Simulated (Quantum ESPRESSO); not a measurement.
# AlP (F-43m): functionals and potentials for phonons, part 2 of 4

Wanted: the same phonon run on AlP (F-43m) at several levels.

Quantum ESPRESSO 7.5; DFT LDA, scalar-relativistic, plane waves, PseudoDojo norm-conserving pseudopotentials.

So far. Step 2 (A first look): A gap of 1.4 eV opens on this mesh, so the crystal is taken as an insulator; the start stands at -1.1 GPa. Step 4 (Self-consistent run for the response): The cell stands at -0.002 GPa, close enough for phonons.

The database entry behind the starting cell differs from later determinations by our own check (0.1 to 0.3 % short, probably kX units), so it need not match the best structure at ambient conditions.

## 5. Zone-centre response

At q = 0 one unit cell holds all displacements; symmetry groups them into irreducible representations that are solved one by one. The response to a field gives ε∞ and the Born charges, which polar modes need.

ph.in reads:

```
phonons
&INPUTPH
  prefix = 'x'
  outdir = './tmp'
  fildyn = 'g.dyn'
  tr2_ph = 1.0d-18
  epsil  = .true.
/
0.000000000000 0.000000000000 0.000000000000
```

Command:

```sh
OMP_NUM_THREADS=1 mpirun -n 4 ph.x -nk 4 -in ph.in > ph.out
```

The log of the run:

```text
[banners, grids, parts of the stress and lines that vanish by symmetry left out]
[banner, memory and clock lines left out]
Program PHONON v.7.5

     ./tmp/x.save/

     IMPORTANT: XC functional enforced from input :
     Exchange-correlation= PW
                           (   1   4   0   0   0   0   0)
     Any further DFT definition will be discarded
     Please, verify this is what you really want

     G-vector sticks info

     Reading collected, re-writing distributed wavefunctions in ./tmp/

     Number and degeneracy of irreps per q-point
       N         xq(1)         xq(2)         xq(3)   N irreps
       1   0.000000000   0.000000000   0.000000000       2
        3   3

     Calculation of q =    0.0000000   0.0000000   0.0000000

     phonons

     bravais-lattice index     =            0
     lattice parameter (alat)  =       7.2512  a.u.
     unit-cell volume          =     269.5934 (a.u.)^3
     number of atoms/cell      =            2
     number of atomic types    =            2
     kinetic-energy cut-off    =      48.0000  Ry
     charge density cut-off    =     192.0000  Ry
     convergence threshold     =      1.0E-18
     beta                      =       0.7000
     number of iterations used =            4
     Exchange-correlation= PW
                           (   1   4   0   0   0   0   0)

     celldm(1)=    7.25117  celldm(2)=    0.00000  celldm(3)=    0.00000
     celldm(4)=    0.00000  celldm(5)=    0.00000  celldm(6)=    0.00000

     crystal axes: (cart. coord. in units of alat)
               a(1) = (  0.0000  0.7071  0.7071 )
               a(2) = (  0.7071  0.0000  0.7071 )
               a(3) = (  0.7071  0.7071  0.0000 )

     reciprocal axes: (cart. coord. in units 2 pi/alat)
               b(1) = ( -0.7071  0.7071  0.7071 )
               b(2) = (  0.7071 -0.7071  0.7071 )
               b(3) = (  0.7071  0.7071 -0.7071 )

     Atoms inside the unit cell:

     Cartesian axes

     site n.  atom      mass           positions (alat units)
        1  Al     26.9815   tau(    1) = (    0.00000    0.00000    0.00000  )
        2  P      30.9738   tau(    2) = (    0.35355    0.35355    0.35355  )

     Computing dynamical matrix for
                    q = (   0.0000000   0.0000000   0.0000000 )

     25 Sym.Ops. (with q -> -q+G )

     G cutoff =  255.7159  (  12039 G-vectors)     FFT grid: ( 32, 32, 32)
     number of k points=    29
                       cart. coord. in units 2pi/alat
        k(    1) = (   0.0000000   0.0000000   0.0000000), wk =   0.0039062
        k(    2) = (   0.0883883   0.0883883  -0.0883883), wk =   0.0312500
        k(    3) = (   0.1767767   0.1767767  -0.1767767), wk =   0.0312500
        [... further k-points left out ...]

     PseudoPot. # 1 for Al read from file:
     ./pseudo/Al.upf
     Pseudo is Norm-conserving + core correction, Zval =  3.0
     Using radial grid of 1854 points,  6 beta functions with:
                l(1) =   0
                l(2) =   0
                l(3) =   1
                l(4) =   1
                l(5) =   2
                l(6) =   2

     PseudoPot. # 2 for P  read from file:
     ./pseudo/P.upf
     Pseudo is Norm-conserving + core correction, Zval =  5.0
     Using radial grid of 1298 points,  6 beta functions with:
                l(1) =   0
                l(2) =   0
                l(3) =   1
                l(4) =   1
                l(5) =   2
                l(6) =   2

     Mode symmetry, T_d (-43m)  point group:

     Electric field:
     Dielectric constant
     Born effective charges as d Force / d E

     Atomic displacements:
     There are    2 irreducible representations

     Representation     1      3 modes -  To be done

     Representation     2      3 modes -  To be done

     Alpha used in Ewald sum =   2.0000

     Electric Fields Calculation

      iter #   1   av.it.:   6.9
      thresh= 1.000E-02 alpha_mix =  0.700 |ddv_scf|^2 =  6.176E-07

      iter #   2   av.it.:  11.3
      thresh= 7.859E-05 alpha_mix =  0.700 |ddv_scf|^2 =  5.531E-08

      iter #   3   av.it.:  11.1
      thresh= 2.352E-05 alpha_mix =  0.700 |ddv_scf|^2 =  2.769E-10

      iter #   4   av.it.:  11.5
      thresh= 1.664E-06 alpha_mix =  0.700 |ddv_scf|^2 =  1.763E-12

      iter #   5   av.it.:  10.6
      thresh= 1.328E-07 alpha_mix =  0.700 |ddv_scf|^2 =  2.759E-14

      iter #   6   av.it.:  11.0
      thresh= 1.661E-08 alpha_mix =  0.700 |ddv_scf|^2 =  8.452E-17

      iter #   7   av.it.:  11.4
      thresh= 9.193E-10 alpha_mix =  0.700 |ddv_scf|^2 =  6.517E-19

     End of electric fields calculation

          Dielectric constant in cartesian axis

          (       8.560347821       0.000000000       0.000000000 )
          (       0.000000000       8.560347821      -0.000000000 )
          (       0.000000000       0.000000000       8.560347821 )

          Effective charges (d Force / dE) in cartesian axis without acoustic sum rule applied (asr)

           atom    1  Al    Mean Z*:        2.19399
      Ex  (        2.19399       -0.00000       -0.00000 )
      Ey  (       -0.00000        2.19399       -0.00000 )
      Ez  (       -0.00000       -0.00000        2.19399 )
           atom    2  P     Mean Z*:       -2.24544
      Ex  (       -2.24544       -0.00000       -0.00000 )
      Ey  (       -0.00000       -2.24544        0.00000 )
      Ez  (        0.00000        0.00000       -2.24544 )

          Effective charges Sum: Mean:       -0.05145
             -0.05145       -0.00000        0.00000
             -0.00000       -0.05145        0.00000
             -0.00000        0.00000       -0.05145

          Effective charges (d Force / dE) in cartesian axis with asr applied:
           atom    1  Al    Mean Z*:        2.21971
      E*x (        2.21971        0.00000        0.00000 )
      E*y (        0.00000        2.21971       -0.00000 )
      E*z (       -0.00000       -0.00000        2.21971 )
           atom    2  P     Mean Z*:       -2.21971
      E*x (       -2.21971       -0.00000       -0.00000 )
      E*y (       -0.00000       -2.21971        0.00000 )
      E*z (        0.00000        0.00000       -2.21971 )

     Representation #   1 modes #   1   2   3

     Self-consistent Calculation

      iter #   1   av.it.:   6.3
      thresh= 1.000E-02 alpha_mix =  0.700 |ddv_scf|^2 =  1.452E-07

      iter #   2   av.it.:  11.6
      thresh= 3.810E-05 alpha_mix =  0.700 |ddv_scf|^2 =  1.238E-08

      iter #   3   av.it.:  11.4
      thresh= 1.113E-05 alpha_mix =  0.700 |ddv_scf|^2 =  1.177E-10

      iter #   4   av.it.:  11.4
      thresh= 1.085E-06 alpha_mix =  0.700 |ddv_scf|^2 =  4.110E-13

      iter #   5   av.it.:  11.1
      thresh= 6.411E-08 alpha_mix =  0.700 |ddv_scf|^2 =  1.438E-14

      iter #   6   av.it.:  11.5
      thresh= 1.199E-08 alpha_mix =  0.700 |ddv_scf|^2 =  3.940E-17

      iter #   7   av.it.:  11.5
      thresh= 6.277E-10 alpha_mix =  0.700 |ddv_scf|^2 =  1.107E-18

      iter #   8   av.it.:  11.4
      thresh= 1.052E-10 alpha_mix =  0.700 |ddv_scf|^2 =  1.107E-20

     End of self-consistent calculation

     Convergence has been achieved

     Representation #   2 modes #   4   5   6

     Self-consistent Calculation

      iter #   1   av.it.:   5.1
      thresh= 1.000E-02 alpha_mix =  0.700 |ddv_scf|^2 =  4.589E-09

      iter #   2   av.it.:  11.4
      thresh= 6.774E-06 alpha_mix =  0.700 |ddv_scf|^2 =  2.559E-10

      iter #   3   av.it.:  11.6
      thresh= 1.600E-06 alpha_mix =  0.700 |ddv_scf|^2 =  1.871E-11

      iter #   4   av.it.:  11.5
      thresh= 4.326E-07 alpha_mix =  0.700 |ddv_scf|^2 =  4.419E-13

      iter #   5   av.it.:  11.5
      thresh= 6.647E-08 alpha_mix =  0.700 |ddv_scf|^2 =  4.734E-15

      iter #   6   av.it.:  11.8
      thresh= 6.880E-09 alpha_mix =  0.700 |ddv_scf|^2 =  3.005E-17

      iter #   7   av.it.:  11.4
      thresh= 5.482E-10 alpha_mix =  0.700 |ddv_scf|^2 =  1.041E-18

      iter #   8   av.it.:  11.1
      thresh= 1.020E-10 alpha_mix =  0.700 |ddv_scf|^2 =  1.516E-20

     End of self-consistent calculation

     Convergence has been achieved

     Number of q in the star =    1
     List of q in the star:
          1   0.000000000   0.000000000   0.000000000

          Dielectric constant in cartesian axis

          (       8.560347821       0.000000000       0.000000000 )
          (       0.000000000       8.560347821      -0.000000000 )
          (       0.000000000       0.000000000       8.560347821 )

          Effective charges (d Force / dE) in cartesian axis without acoustic sum rule applied (asr)

           atom    1  Al    Mean Z*:        2.19399
      Ex  (        2.19399       -0.00000       -0.00000 )
      Ey  (       -0.00000        2.19399       -0.00000 )
      Ez  (       -0.00000       -0.00000        2.19399 )
           atom    2  P     Mean Z*:       -2.24544
      Ex  (       -2.24544       -0.00000       -0.00000 )
      Ey  (       -0.00000       -2.24544        0.00000 )
      Ez  (        0.00000        0.00000       -2.24544 )

          Effective charges Sum: Mean:       -0.05145
             -0.05145       -0.00000        0.00000
             -0.00000       -0.05145        0.00000
             -0.00000        0.00000       -0.05145

          Effective charges (d Force / dE) in cartesian axis with asr applied:
           atom    1  Al    Mean Z*:        2.21971
      E*x (        2.21971        0.00000        0.00000 )
      E*y (        0.00000        2.21971       -0.00000 )
      E*z (       -0.00000       -0.00000        2.21971 )
           atom    2  P     Mean Z*:       -2.21971
      E*x (       -2.21971       -0.00000       -0.00000 )
      E*y (       -0.00000       -2.21971        0.00000 )
      E*z (        0.00000        0.00000       -2.21971 )

     Diagonalizing the dynamical matrix

     q = (    0.000000000   0.000000000   0.000000000 )

 **************************************************************************
     freq (    1) =       0.018165 [THz] =       0.605934 [cm-1]
     freq (    2) =       0.018165 [THz] =       0.605934 [cm-1]
     freq (    3) =       0.018165 [THz] =       0.605934 [cm-1]
     freq (    4) =      13.221462 [THz] =     441.020507 [cm-1]
     freq (    5) =      13.221462 [THz] =     441.020507 [cm-1]
     freq (    6) =      13.221462 [THz] =     441.020507 [cm-1]
 **************************************************************************

     Mode symmetry, T_d (-43m)  point group:

     freq (   1-   3) =          0.6  [cm-1]   --> T_2  G_15 P_4   I+R
     freq (   4-   6) =        441.0  [cm-1]   --> T_2  G_15 P_4   I+R
```

It took 46 s on 4 MPI ranks of Intel Xeon at 2.50GHz (Skylake/Cascade Lake), shared host; 2.3 min of CPU time.

This step gave:

```
miss of the charge sum rule                                       : 0.05145 e
largest acoustic frequency at the zone centre before the sum rule : 0.61 cm⁻¹
highest optical zone-centre mode (no LO-TO term)                  : 441.0 cm⁻¹
lowest optical zone-centre mode                                   : 441.0 cm⁻¹
mean high-frequency dielectric constant                           : 8.560
largest Born charge in size (third of the trace)                  : 2.245 e
```

Born charge (rows field, columns displacement), before the sum rule (e), principal values of the symmetric part by kind of site:

| atom | atoms with these values | low | middle | high | mean |
| --- | --- | --- | --- | --- | --- |
| Al1 | 1 | 2.19 | 2.19 | 2.19 | 2.19 |
| P2 | 1 | -2.25 | -2.25 | -2.25 | -2.25 |

In full for Al1:

```
2.19 0.00 0.00
0.00 2.19 0.00
0.00 0.00 2.19
```

High-frequency dielectric tensor:

```
8.56 0.00 0.00
0.00 8.56 0.00
0.00 0.00 8.56
```

The acoustic modes at Γ come out as far as 0.6 cm⁻¹ from zero, where they should vanish, a small numerical error; the Born charges miss their sum rule by 0.051 e, too much: mesh or cutoff is short for the field response.

## 6. Modes with the sum rule

A rigid shift of the crystal must cost nothing, but grids and finite bases break this; the acoustic sum rule is imposed before the matrix is diagonalised again. With Born charges the intensities follow, and the static dielectric tensor.

dynmat.in reads:

```
&INPUT
  fildyn = 'g.dyn'
  asr    = 'simple'
  fileig = 'dynmat.eig'
  lperm  = .true.
/
```

Command:

```sh
dynmat.x -in dynmat.in > dynmat.out
```

The log of the run:

```text
[banner, memory and clock lines left out]
Program DYNMAT v.7.5

     Reading Dynamical Matrix from file g.dyn
     ...Force constants read
     ...epsilon and Z* read
     A direction for q was not specified:TO-LO splitting will be absent

     Polarizability (A^3 units)
     multiply by 0.284082 for Clausius-Mossotti correction
        24.035024    0.000000    0.000000
         0.000000   24.035024    0.000000
         0.000000   -0.000000   24.035024

     IR activities are in (D/A)^2/amu units

# mode   [cm-1]    [THz]      IR
    1      0.00    0.0000    0.0000
    2      0.00    0.0000    0.0000
    3      0.00    0.0000    0.0000
    4    441.02   13.2215    7.8831
    5    441.02   13.2215    7.8831
    6    441.02   13.2215    7.8831

Electronic dielectric permittivity tensor (relative, adimensional)
         8.560348    0.000000    0.000000
         0.000000    8.560348    0.000000
         0.000000   -0.000000    8.560348

 ... with zone-center polar mode contributions
        10.724156    0.000000    0.000000
         0.000000   10.724156    0.000000
         0.000000    0.000000   10.724156
```

Elapsed: 0.83 s, on 1 thread.

Numbers from this step:

* mean static dielectric constant: 10.72

Unit eigenvectors of the mass-weighted matrix after the sum rule; no LO-TO term. The modes at Γ (shares of kinetic energy by element, %):

| mode | frequency (cm⁻¹) | symmetry | Al % | P % |
| --- | --- | --- | --- | --- |
| 1 | 0.0 | acoustic | 47 | 53 |
| 2 | 0.0 | acoustic | 47 | 53 |
| 3 | 0.0 | acoustic | 47 | 53 |
| 4 | 441.0 | T2 | 53 | 47 |
| 5 | 441.0 | T2 | 53 | 47 |
| 6 | 441.0 | T2 | 53 | 47 |

Displacements in mode 6 (441.0 cm⁻¹), the largest set to 1:
```
Al1  0.00  1.00  0.00
P2   0.00 -0.87  0.00
```

Degenerate modes summed, no LO-TO term. Lines of the infrared spectrum (strongest = 100):

| position (cm⁻¹) | lines merged | label | IR intensity, relative |
| --- | --- | --- | --- |
| 441 | 3 | T2 | 100 |

Static dielectric tensor (ions relaxed, fixed cell):

```
10.72  0.00  0.00
 0.00 10.72  0.00
 0.00  0.00 10.72
```

The rule moves no optical mode by more than 0.1 cm⁻¹.

## 7. Modes along a direction of q (1 0 0)

A longitudinal polar mode sets up a macroscopic field that stiffens it; the term hangs on the direction from which q goes to zero.

dynmat.in reads:

```
&INPUT
  fildyn = 'g.dyn'
  asr    = 'simple'
  fileig = 'dynmat.eig'
  q(1)   = 1.0
  q(2)   = 0.0
  q(3)   = 0.0
/
```

Command:

```sh
dynmat.x -in dynmat.in > dynmat.out
```

The log of the run:

```text
[banner, memory and clock lines left out]
Program DYNMAT v.7.5

     Reading Dynamical Matrix from file g.dyn
     ...Force constants read
     ...epsilon and Z* read

     Polarizability (A^3 units)
     multiply by 0.284082 for Clausius-Mossotti correction
        24.035024    0.000000    0.000000
         0.000000   24.035024    0.000000
         0.000000   -0.000000   24.035024

     IR activities are in (D/A)^2/amu units

# mode   [cm-1]    [THz]      IR
    1     -0.00   -0.0000    0.0000
    2      0.00    0.0000    0.0000
    3      0.00    0.0000    0.0000
    4    441.02   13.2215    7.8831
    5    441.02   13.2215    7.8831
    6    493.62   14.7984    7.8831
```

Wall time 0.89 s (1 thread).

This step gave:

| Property | Result |
| --- | --- |
| highest mode moved by the LO-TO term | 493.6 cm⁻¹ |

Zone-centre frequencies as printed; negative means imaginary. Modes:

| mode | frequency (cm⁻¹) |
| --- | --- |
| 1 | 0 |
| 2 | 0 |
| 3 | 0 |
| 4 | 441 |
| 5 | 441 |
| 6 | 493.6 |

The field moves one mode, from 441 to 494 cm⁻¹; the others stay.

## 8. Relaxation, PBE, PseudoDojo NC

Each level has its own equilibrium cell, and frequencies belong to that cell.

The potential files change with the level, under the same file names as before.

This step: DFT PBE, scalar-relativistic, plane waves, PseudoDojo norm-conserving pseudopotentials (Quantum ESPRESSO 7.5).

relax.in reads:

```
&CONTROL
  calculation   = 'vc-relax'
  prefix        = 'x'
  outdir        = './tmp'
  pseudo_dir    = './pseudo'
  tprnfor       = .true.
  tstress       = .true.
  forc_conv_thr = 2.0d-05
  etot_conv_thr = 1.0d-07
  nstep         = 40
/
&SYSTEM
  ibrav       = 0
  nat         = 2
  ntyp        = 2
  ecutwfc     = 53
  occupations = 'fixed'
  nbnd        = 6
/
&ELECTRONS
  conv_thr         = 1.0d-11
  mixing_beta      = 0.7
  electron_maxstep = 100
/
&IONS
/
&CELL
  press_conv_thr = 0.2
/
ATOMIC_SPECIES
 Al     26.9815  Al.upf
 P      30.9738  P.upf
CELL_PARAMETERS angstrom
     0.000000000    2.713277529    2.713277529
     2.713277529    0.000000000    2.713277529
     2.713277529    2.713277529    0.000000000
ATOMIC_POSITIONS crystal
 Al     0.000000000   0.000000000   0.000000000
 P      0.250000000   0.250000000   0.250000000
K_POINTS automatic
 8 8 8 0 0 0
```

Command:

```sh
OMP_NUM_THREADS=1 mpirun -n 4 pw.x -nk 4 -in relax.in > relax.out
```

The log of the run:

```text
[banners, grids, parts of the stress and lines that vanish by symmetry left out]
[banner, memory and clock lines left out]
Program PWSCF v.7.5

[...]
kinetic-energy cutoff     =      53.0000  Ry
     charge density cutoff     =     212.0000  Ry
     scf convergence threshold =      1.0E-11
[...]
energy convergence thresh.=      1.0E-07
     force convergence thresh. =      2.0E-05
     press convergence thresh. =      2.0E-01
     Exchange-correlation= PBE
                           (   1   4   3   4   0   0   0)
[...]
24 Sym. Ops. (no inversion) found
[...]
number of k points=    29
[...]
End of self-consistent calculation
[...]
highest occupied, lowest unoccupied level (ev):     5.2097    6.7486
!    total energy              =     -18.57599894 Ry
[...]
convergence has been achieved in  11 iterations
[...]
kinetic-energy cutoff     =      53.0000  Ry
     charge density cutoff     =     212.0000  Ry
     scf convergence threshold =      1.0E-13
[...]
press convergence thresh. =      2.0E-01
     Exchange-correlation= PBE
                           (   1   4   3   4   0   0   0)
[...]
24 Sym. Ops. (no inversion) found
[...]
number of k points=    29
[...]
c_bands:  1 eigenvalues not converged
[...]
End of self-consistent calculation
[...]
highest occupied, lowest unoccupied level (ev):     4.7915    6.4165
!    total energy              =     -18.57756768 Ry
[...]
convergence has been achieved in  13 iterations
[...]
atom    1 type  1   force =    -0.00000000   -0.00000000   -0.00000000
     atom    2 type  2   force =     0.00000000    0.00000000    0.00000000
     Total force =     0.000000     Total SCF correction =     0.000000
[...]
total   stress  (Ry/bohr**3)                   (kbar)     P=        0.03
[...]
XML data file, charge density, pseudopotentials, collected wavefunctions
```

Run time: 34 s. Hardware: 4 MPI ranks.

Step by step:

| step | energy less that of the first step (eV) | largest force (eV/Å) | pressure (GPa) | volume (Å³) |
| --- | --- | --- | --- | --- |
| 1 | 0.0000 | 0.0000 | 3.96 | 39.95 |
| 2 | -0.0152 | 0.0000 | 2.06 | 40.76 |
| 3 | -0.0213 | 0.0000 | 0.15 | 41.67 |
| 4 | -0.0213 | 0.0000 | 0.01 | 41.74 |
| 5 | -0.0213 | 0.0000 | 0.00 | 41.74 |
| 6 | -0.0213 | 0.0000 | 0.00 | 41.74 |

| conventional cell, symmetrised | before | after | change |
| --- | --- | --- | --- |
| a (Å) | 5.427 | 5.506 | +1.5 % |
| b (Å) | 5.427 | 5.506 | +1.5 % |
| c (Å) | 5.427 | 5.506 | +1.5 % |
| volume (Å³/atom) | 19.97 | 20.87 | +4.5 % |

The relaxed structure:

```xyz
2
Lattice="0.0000 2.7532 2.7532 2.7532 0.0000 2.7532 2.7532 2.7532 0.0000" Properties=species:S:1:pos:R:3 pbc="T T T"
Al    0.0000    0.0000    0.0000
P     1.3766    1.3766    1.3766
```

Numbers from this step:

* volume per atom: 20.87 Å³
* pressure: 0.003000 GPa
* gap on the k-mesh: 1.625 eV

The volume changes by +4.5 % from the cell with which this run began.

(Part 2 of 4 ends here.)

[Host names and launcher messages were left out of these logs when they were recorded.]

[Logs are printed without paths, hosts, clocks, repeated set-up lines and the standing remarks that a program may print on its own settings, such as how far it seeks lower states.]

[Hosts, paths, dates, database ids (printed as entryN), source tags and the programs' standing remarks are cut or masked in the printed files.]
